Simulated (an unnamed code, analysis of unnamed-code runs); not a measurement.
## Migration in TaAlO4 (C2/m): V_O hop (2.5 Å), charge +1

Aim: the barrier of one jump in TaAlO4 (C2/m) at charge +1: V_O hop (2.5 Å). The model is a cell of 48 host atoms with 1 O taken out; O is the atom that moves.

Calculated with the unnamed code; plane-wave PAW DFT, LDA; nudged elastic band between two relaxed defect structures at fixed charge in a uniform background.

Report form: the programs' logs are mostly left out.

## 1. Set-up

The cell holds 47 atoms: 8 Ta, 8 Al and 31 O. Its edges and angles: a = 7.420 Å, b = 11.800 Å, c = 12.622 Å, α = 35.2°, β = 95.8°, γ = 78.5°. It derives from TaAlO4 (space group C2/m). Nearest the centre at fractional (0.500, 0.500, 0.500): O30 at 1.26 Å, Ta6 at 1.63 Å, Ta3 at 1.64 Å, O24 at 2.60 Å, O21 at 2.60 Å, O17 at 2.60 Å, O20 at 2.60 Å, Al10 at 2.97 Å. The cell carries charge +1.

The cell's shortest repeat is 7.4 Å.

## 2. Relaxation of the start point, charge +1

The ends come first: from an unrelaxed start the top is counted from too high an energy, and the barrier comes out too low. Small random displacements break the symmetry of the ideal sites, so that the defect can distort if it gains by it. The charge of +1 is set by the electron count, and a uniform background keeps the cell neutral. The cell holds an odd number of electrons, so the run is spin-polarised with the moment held at 1 μB.

qp1_M1.start/input.yaml reads:

```yaml
crystal:
  lattice:
    - [-1.95138911, 3.74990733, 6.0985647]
    - [10.10038375, 0.0, 6.1005977]
    - [12.05177286, 3.74990733, 0.00203299]
  atoms:
    - { symbol: Ta, position: [0.06302152, 0.16895866, 0.43697848] }
    - { symbol: Ta, position: [0.06302152, 0.16895866, 0.93697848] }
    - { symbol: Ta, position: [0.56302152, 0.66895866, 0.43697848] }
    - { symbol: Ta, position: [0.56302152, 0.66895866, 0.93697848] }
    - { symbol: Ta, position: [0.43697848, 0.33104134, 0.06302152] }
    - { symbol: Ta, position: [0.43697848, 0.33104134, 0.56302152] }
    - { symbol: Ta, position: [0.93697848, 0.83104134, 0.06302152] }
    - { symbol: Ta, position: [0.93697848, 0.83104134, 0.56302152] }
[... 35 atom lines left out ...]
    - { symbol: O, position: [0.43976879, 0.70239583, 0.06023121] }
    - { symbol: O, position: [0.43976879, 0.70239583, 0.56023121] }
    - { symbol: O, position: [0.93976879, 0.20239583, 0.06023121] }
    - { symbol: O, position: [0.93976879, 0.20239583, 0.56023121] }
total_charge: 1
basis:
  ecutwfc: 420
  xc_grid: 2
hamiltonian:
  xc: lda
kpoints:
  mp_grid: { grid: [1, 1, 1] }
magnetization:
  spin_polarized: true
  initial_magnetization: 1
  spin_locking: { lock_magnetization: hard }
scf:
  occupations: { method: fixed }
  max_iter: 60
output:
  forces: true
relax:
  f_tol: 0.02
  max_steps: 70
  random_displacement: { amplitude: 0.03, seed: 3759 }
```

Launch:

```console
$ dft run input.yaml --threads 4 --pin off --max-ram 7536MiB --backend cpu --events-out ev --progress --plain --runs-dir out
```

The job ended after 28 s (4 threads of Arm Neoverse V2, shared host; peak memory 0.92 GiB).

The steps of the relaxation:

| step | energy less that of the first step (eV) | largest force component (eV/Å) |
| --- | --- | --- |
| 1 | 0.0000 | 2.7125 |
| 2 | -0.7732 | 0.8073 |
| 3 | -0.8847 | 0.4290 |
| 4 | -0.9512 | 0.1635 |
| 5 | -0.9569 | 0.1024 |
| 6 | -0.9582 | 0.0092 |
| 7 | -0.9582 | 0.0092 |

The atoms that moved most (Å, from the sites as typed, ahead of the random displacement, the mean shift of all atoms taken out):

| atom | dx | dy | dz | length |
| --- | --- | --- | --- | --- |
| Al10 | 0.142 | 0.000 | -0.009 | 0.142 |
| O37 | -0.113 | 0.000 | 0.050 | 0.124 |
| O45 | -0.079 | 0.000 | -0.077 | 0.110 |
| O30 | 0.045 | 0.000 | -0.063 | 0.077 |
| Ta3 | -0.018 | 0.001 | 0.074 | 0.076 |
| O22 | 0.053 | 0.000 | -0.046 | 0.070 |
| O38 | -0.050 | 0.001 | 0.048 | 0.069 |
| O32 | -0.031 | 0.054 | -0.009 | 0.063 |

Neighbours of O30 at the end:

| atom | distance (Å) |
| --- | --- |
| Ta3 | 1.870 |
| Al15 | 1.876 |
| Ta6 | 2.187 |
| O42 | 2.552 |
| O34 | 2.700 |
| O24 | 2.761 |
| O21 | 2.762 |
| O47 | 2.895 |
| O44 | 2.896 |
| O17 | 2.913 |
| O20 | 2.913 |
| O38 | 2.939 |

Read from the output:

```yaml
free_energy: -98847.6547 eV
total_moment: 1 μB
integral_of_the_absolute_spin_density: 1.055 μB
spin_contamination: 0.001350
largest_move_from_the_ideal_geometry_of_this_structure_a_common_shift_of_the_far_atoms_taken_out: 0.1467 Å
```

The relaxation gained 0.958 eV and ended with a largest force component of 0.0092 eV/Å.

## 3. Relaxation of the end point, charge +1

The end point is relaxed in the same cell and settings, so that the two energies compare.

qp1_M1.end/input.yaml reads:

```yaml
crystal:
  lattice:
    - [-1.95138911, 3.74990733, 6.0985647]
    - [10.10038375, 0.0, 6.1005977]
    - [12.05177286, 3.74990733, 0.00203299]
  atoms:
    - { symbol: Ta, position: [0.06302152, 0.16895866, 0.43697848] }
    - { symbol: Ta, position: [0.06302152, 0.16895866, 0.93697848] }
    - { symbol: Ta, position: [0.56302152, 0.66895866, 0.43697848] }
[... 2 atom lines left out ...]
    - { symbol: Ta, position: [0.43697848, 0.33104134, 0.56302152] }
[... 3 atom lines left out ...]
    - { symbol: Al, position: [0.31007227, 0.51089678, 0.68992773] }
[... 4 atom lines left out ...]
    - { symbol: Al, position: [0.68992773, 0.48910322, 0.31007227] }
[... 1 atom line left out ...]
    - { symbol: O, position: [0.27995597, 0.92200693, 0.22004403] }
[... 2 atom lines left out ...]
    - { symbol: O, position: [0.77995597, 0.42200693, 0.72004403] }
    - { symbol: O, position: [0.22004403, 0.57799307, 0.27995597] }
[... 2 atom lines left out ...]
    - { symbol: O, position: [0.72004403, 0.07799307, 0.77995597] }
[... 5 atom lines left out ...]
    - { symbol: O, position: [0.403509, 0.461323, 0.596491] }
[... 2 atom lines left out ...]
    - { symbol: O, position: [0.30752488, 0.16616639, 0.69247512] }
[... 8 atom lines left out ...]
    - { symbol: O, position: [0.56023121, 0.29760417, 0.43976879] }
[... 2 atom lines left out ...]
    - { symbol: O, position: [0.43976879, 0.70239583, 0.56023121] }
[... 1 atom line left out ...]
    - { symbol: O, position: [0.93976879, 0.20239583, 0.56023121] }
total_charge: 1
basis:
  ecutwfc: 420
  xc_grid: 2
hamiltonian:
  xc: lda
kpoints:
  mp_grid: { grid: [1, 1, 1] }
magnetization:
  spin_polarized: true
  initial_magnetization: 1
  spin_locking: { lock_magnetization: hard }
scf:
  occupations: { method: fixed }
  max_iter: 60
output:
  forces: true
relax:
  f_tol: 0.02
  max_steps: 70
  random_displacement: { amplitude: 0.03, seed: 3759 }
```

Elapsed: 30 s, on 4 threads; peak memory 0.92 GiB.

Step by step:

| step | energy less that of the first step (eV) | largest force component (eV/Å) |
| --- | --- | --- |
| 1 | 0.0000 | 3.7769 |
| 2 | -0.9048 | 0.7605 |
| 3 | -0.8621 | 1.5156 |
| 4 | -1.0703 | 0.1988 |
| 5 | -1.0860 | 0.0442 |
| 6 | -1.0866 | 0.0198 |

Relaxation step 3 was tried and not accepted.

The atoms that moved most (Å, from the sites as typed, ahead of the random displacement, the mean shift of all atoms taken out):

| atom | dx | dy | dz | length |
| --- | --- | --- | --- | --- |
| Al15 | -0.143 | 0.000 | 0.010 | 0.144 |
| O34 | 0.111 | 0.000 | -0.049 | 0.121 |
| O42 | 0.078 | 0.000 | 0.078 | 0.110 |
| O30 | -0.046 | 0.000 | 0.069 | 0.083 |
| Ta6 | 0.018 | 0.000 | -0.073 | 0.075 |
| O19 | -0.055 | 0.000 | 0.044 | 0.070 |
| O33 | 0.050 | 0.000 | -0.046 | 0.068 |
| O39 | 0.030 | -0.055 | 0.010 | 0.064 |

Neighbours of O30 at the end:

| atom | distance (Å) |
| --- | --- |
| Ta6 | 1.870 |
| Al10 | 1.877 |
| Ta3 | 2.187 |
| O45 | 2.552 |
| O37 | 2.700 |
| O17 | 2.761 |
| O20 | 2.762 |
| O43 | 2.895 |
| O40 | 2.896 |
| O24 | 2.913 |
| O21 | 2.914 |
| O33 | 2.938 |

Read from the output:

* free energy: -98847.6546 eV
* total moment: 1 μB
* integral of the absolute spin density: 1.055 μB
* spin contamination: 0.001351
* largest move from the ideal geometry of this structure, a common shift of the far atoms taken out: 0.1480 Å

The relaxation gained 1.087 eV and ended with a largest force component of 0.020 eV/Å. The end lies within 1 meV of the start.

## 4. Nudged elastic band, charge +1

5 movable images are laid between the ends on straight lines. Each image feels the true force across the path and a spring force along it. The highest image is set to climb to the top of the path.

This step: plane-wave PAW DFT, LDA; nudged elastic band between two relaxed defect structures at fixed charge in a uniform background.

qp1_M1.neb/input.yaml reads:

```yaml
crystal:
  lattice:
    - [-1.95138911, 3.74990733, 6.0985647]
    - [10.10038375, 0.0, 6.1005977]
    - [12.05177286, 3.74990733, 0.00203299]
  atoms:
    - { symbol: Ta, position: [0.06324488, 0.1681888, 0.4371717] }
    - { symbol: Ta, position: [0.06700407, 0.16988674, 0.93351371] }
    - { symbol: Ta, position: [0.56883257, 0.6747528, 0.43175726] }
    - { symbol: Ta, position: [0.56322757, 0.66819636, 0.93717615] }
    - { symbol: Ta, position: [0.43853071, 0.32870103, 0.06763992] }
    - { symbol: Ta, position: [0.43763295, 0.32699029, 0.56268256] }
    - { symbol: Ta, position: [0.93501677, 0.83126753, 0.06530795] }
    - { symbol: Ta, position: [0.93288878, 0.83431966, 0.5620516] }
    - { symbol: Al, position: [0.30739187, 0.512983, 0.18789265] }
    - { symbol: Al, position: [0.3034668, 0.51545456, 0.69700852] }
    - { symbol: Al, position: [0.8131603, 0.01390109, 0.18733745] }
    - { symbol: Al, position: [0.81246177, 0.00791667, 0.69299613] }
    - { symbol: Al, position: [0.18797438, 0.98966796, 0.30884066] }
    - { symbol: Al, position: [0.18952795, 0.9882362, 0.81087648] }
    - { symbol: Al, position: [0.68935346, 0.4891168, 0.31099209] }
    - { symbol: Al, position: [0.69167699, 0.48601832, 0.81251848] }
    - { symbol: O, position: [0.28291334, 0.91915907, 0.21890724] }
    - { symbol: O, position: [0.28034356, 0.9223499, 0.72004308] }
    - { symbol: O, position: [0.78087308, 0.42182543, 0.21960543] }
    - { symbol: O, position: [0.78169318, 0.42058533, 0.71753801] }
    - { symbol: O, position: [0.21814625, 0.57740629, 0.28354936] }
    - { symbol: O, position: [0.21462349, 0.57535926, 0.78587887] }
    - { symbol: O, position: [0.72154701, 0.07956579, 0.2789942] }
    - { symbol: O, position: [0.7168197, 0.0787032, 0.78222732] }
    - { symbol: O, position: [0.40495405, 0.4603131, 0.09871161] }
    - { symbol: O, position: [0.90672442, 0.96619987, 0.09351014] }
    - { symbol: O, position: [0.90177865, 0.96347313, 0.59556722] }
    - { symbol: O, position: [0.0981478, 0.03309205, 0.40780301] }
    - { symbol: O, position: [0.09570086, 0.03662412, 0.90477978] }
    - { symbol: O, position: [0.5897237, 0.5334625, 0.4108523] }
    - { symbol: O, position: [0.59265309, 0.53856343, 0.90233646] }
    - { symbol: O, position: [0.3153203, 0.15640427, 0.19955914] }
    - { symbol: O, position: [0.30554998, 0.16772315, 0.69488923] }
    - { symbol: O, position: [0.80482344, 0.66737556, 0.19556254] }
    - { symbol: O, position: [0.80094353, 0.67079733, 0.68526059] }
    - { symbol: O, position: [0.19161878, 0.33418362, 0.30864956] }
    - { symbol: O, position: [0.20051192, 0.33354173, 0.79989662] }
    - { symbol: O, position: [0.69784711, 0.83575923, 0.30280577] }
    - { symbol: O, position: [0.69173174, 0.83404224, 0.80877354] }
    - { symbol: O, position: [0.06210644, 0.79536159, 0.44087787] }
    - { symbol: O, position: [0.05901473, 0.7969292, 0.94136911] }
    - { symbol: O, position: [0.55888472, 0.29678153, 0.44145838] }
    - { symbol: O, position: [0.55962791, 0.2978157, 0.93842115] }
    - { symbol: O, position: [0.43906048, 0.70106627, 0.06276652] }
    - { symbol: O, position: [0.43770505, 0.69129116, 0.56284246] }
    - { symbol: O, position: [0.94177101, 0.20378853, 0.05871009] }
    - { symbol: O, position: [0.93760654, 0.20249979, 0.56133606] }
total_charge: 1
basis:
  ecutwfc: 420
  xc_grid: 2
hamiltonian:
  xc: lda
kpoints:
  mp_grid: { grid: [1, 1, 1] }
magnetization:
  spin_polarized: true
  initial_magnetization: 1
  spin_locking: { lock_magnetization: hard }
scf:
  occupations: { method: fixed }
  max_iter: 60
output:
  forces: true
neb:
  images: 5
  f_tol: 0.05
  climbing: true
  initial_path: linear
  max_iterations: 45
  order_check: false
  final_atoms:
    - { symbol: Ta, position: [0.06722573, 0.1652395, 0.43891302] }
    - { symbol: Ta, position: [0.06485056, 0.1683365, 0.93569948] }
    - { symbol: Ta, position: [0.56219667, 0.67249466, 0.43836933] }
[... 2 atom lines left out ...]
    - { symbol: Ta, position: [0.43122428, 0.32487192, 0.56915511] }
[... 3 atom lines left out ...]
    - { symbol: Al, position: [0.31045885, 0.51049456, 0.6900132] }
[... 4 atom lines left out ...]
    - { symbol: Al, position: [0.69658171, 0.48418626, 0.30381531] }
[... 1 atom line left out ...]
    - { symbol: O, position: [0.28299017, 0.92082166, 0.21884169] }
[... 2 atom lines left out ...]
    - { symbol: O, position: [0.78169365, 0.42225861, 0.7174584] }
    - { symbol: O, position: [0.21846862, 0.57914764, 0.28331525] }
[... 2 atom lines left out ...]
    - { symbol: O, position: [0.71716252, 0.08054935, 0.78189675] }
[... 5 atom lines left out ...]
    - { symbol: O, position: [0.41022707, 0.46593067, 0.59031658] }
[... 2 atom lines left out ...]
    - { symbol: O, position: [0.30229632, 0.16382428, 0.69813827] }
[... 8 atom lines left out ...]
    - { symbol: O, position: [0.5623481, 0.30832091, 0.4380448] }
[... 2 atom lines left out ...]
    - { symbol: O, position: [0.44093059, 0.70272331, 0.55960571] }
[... 1 atom line left out ...]
    - { symbol: O, position: [0.9379843, 0.20423905, 0.56000589] }
```

Run time: 13 min. Hardware: 4 threads; peak memory 3 GiB; 37 min of CPU time.

The path, image by image:

| image | path (Å) | energy (eV) | O30: x, y, z (Å) |
| --- | --- | --- | --- |
| 0 | 0.000 | 0.0000 | 9.189, 3.752, 6.852 |
| 1 | 0.497 | 0.5494 | 9.461, 3.753, 6.624 |
| 2 | 0.993 | 1.3772 | 9.787, 3.755, 6.351 |
| 3 | 1.490 | 1.4077 | 10.156, 3.752, 6.059 |
| 4 | 1.945 | 1.2827 | 10.453, 3.751, 5.778 |
| 5 | 2.399 | 0.4097 | 10.781, 3.751, 5.542 |
| 6 | 2.854 | 0.0001 | 11.020, 3.752, 5.345 |

This step gave:

```yaml
free_energy: -98846.2470 eV
total_moment: 1 μB
integral_of_the_absolute_spin_density: 1.112 μB
spin_contamination: 9.57e-4
barrier_forward: 1.408 eV
barrier_backward: 1.408 eV
end_less_start: 1.14e-4 eV
hop_length: 2.371 Å
```

Track of the atom that was set to move:

| image | x (Å) | y (Å) | z (Å) | nearest neighbour | distance (Å) |
| --- | --- | --- | --- | --- | --- |
| 0 | 9.189 | 3.752 | 6.852 | Ta | 1.87 |
| 1 | 9.461 | 3.753 | 6.624 | Ta | 1.845 |
| 2 | 9.787 | 3.755 | 6.351 | Ta | 1.855 |
| 3 | 10.16 | 3.752 | 6.059 | Ta | 1.865 |
| 4 | 10.45 | 3.751 | 5.778 | Ta | 1.814 |
| 5 | 10.78 | 3.751 | 5.542 | Ta | 1.848 |
| 6 | 11.02 | 3.752 | 5.345 | Ta | 1.87 |

The band met its tolerance of 0.05 eV/Å after 19 iterations, with image 3 on top (the start counts as 0). O30, which moves farthest between the ends, has 1 Ta at 1.87 Å and 1 Al at 1.88 Å nearest at the start and 2 Ta at 1.87 Å at the top.

## 5. Band with another choice: one image

One climbing image is the cheapest guess at the top.

This step: plane-wave PAW DFT, LDA; nudged elastic band between two relaxed defect structures at fixed charge in a uniform background.

qp1_M1.try0/input.yaml, as its differences from qp1_M1.neb/input.yaml of step 4:

```diff
@@ -71,3 +71,3 @@
 neb:
-  images: 5
+  images: 1
   f_tol: 0.05
@@ -75,3 +75,3 @@
   initial_path: linear
-  max_iterations: 45
+  max_iterations: 30
   order_check: false
```

Elapsed: 1.9 min, on 4 threads; peak memory 1.1 GiB; 7.5 min of CPU time.

The run converged with other settings, drawn as a test and not checked for convergence; the results below rest on the first set.

What was changed: one image.

Its highest image lies 1.41 eV above the start; the sound band gave 1.41 eV.

Here the change did no harm: 1.409 eV against the band's 1.408 eV.

## 6. What came out

```yaml
barrier_forward: 1.41 eV
barrier_backward: 1.41 eV
end_less_start: 0.00 eV
hop_length: 2.37 Å
band_iterations_as_the_log_counts_them: 19
```

The top of the band lies 1.41 eV above the start and 1.41 eV above the end, which are alike in energy and neighbours. With an assumed prefactor of 1e13 per second it gives one hop a second along this one path at about 550 K; whether such hops link up through the crystal wasn't checked. The order of the top as a saddle was not checked for all atoms, so a bent path could be lower. No image-charge correction is applied; it largely cancels along a path if the charge stays localised alike. What this leaves open: sampling at the zone centre alone can move energies of charged and open-shell states by tenths of an eV or more in cells of this size; periodic copies of the defect are only 7.4 Å apart; LDA makes the gap too small and tends to spread out bound carriers; spin–orbit coupling, which can matter with heavy atoms, is left out.

[Logs are printed without paths, hosts, clocks, repeated set-up lines and the standing remarks that a program may print on its own settings, such as how far it seeks lower states.]

[Hosts, paths, dates, database ids (printed as entryN), source tags and the programs' standing remarks are cut or masked in the printed files.]
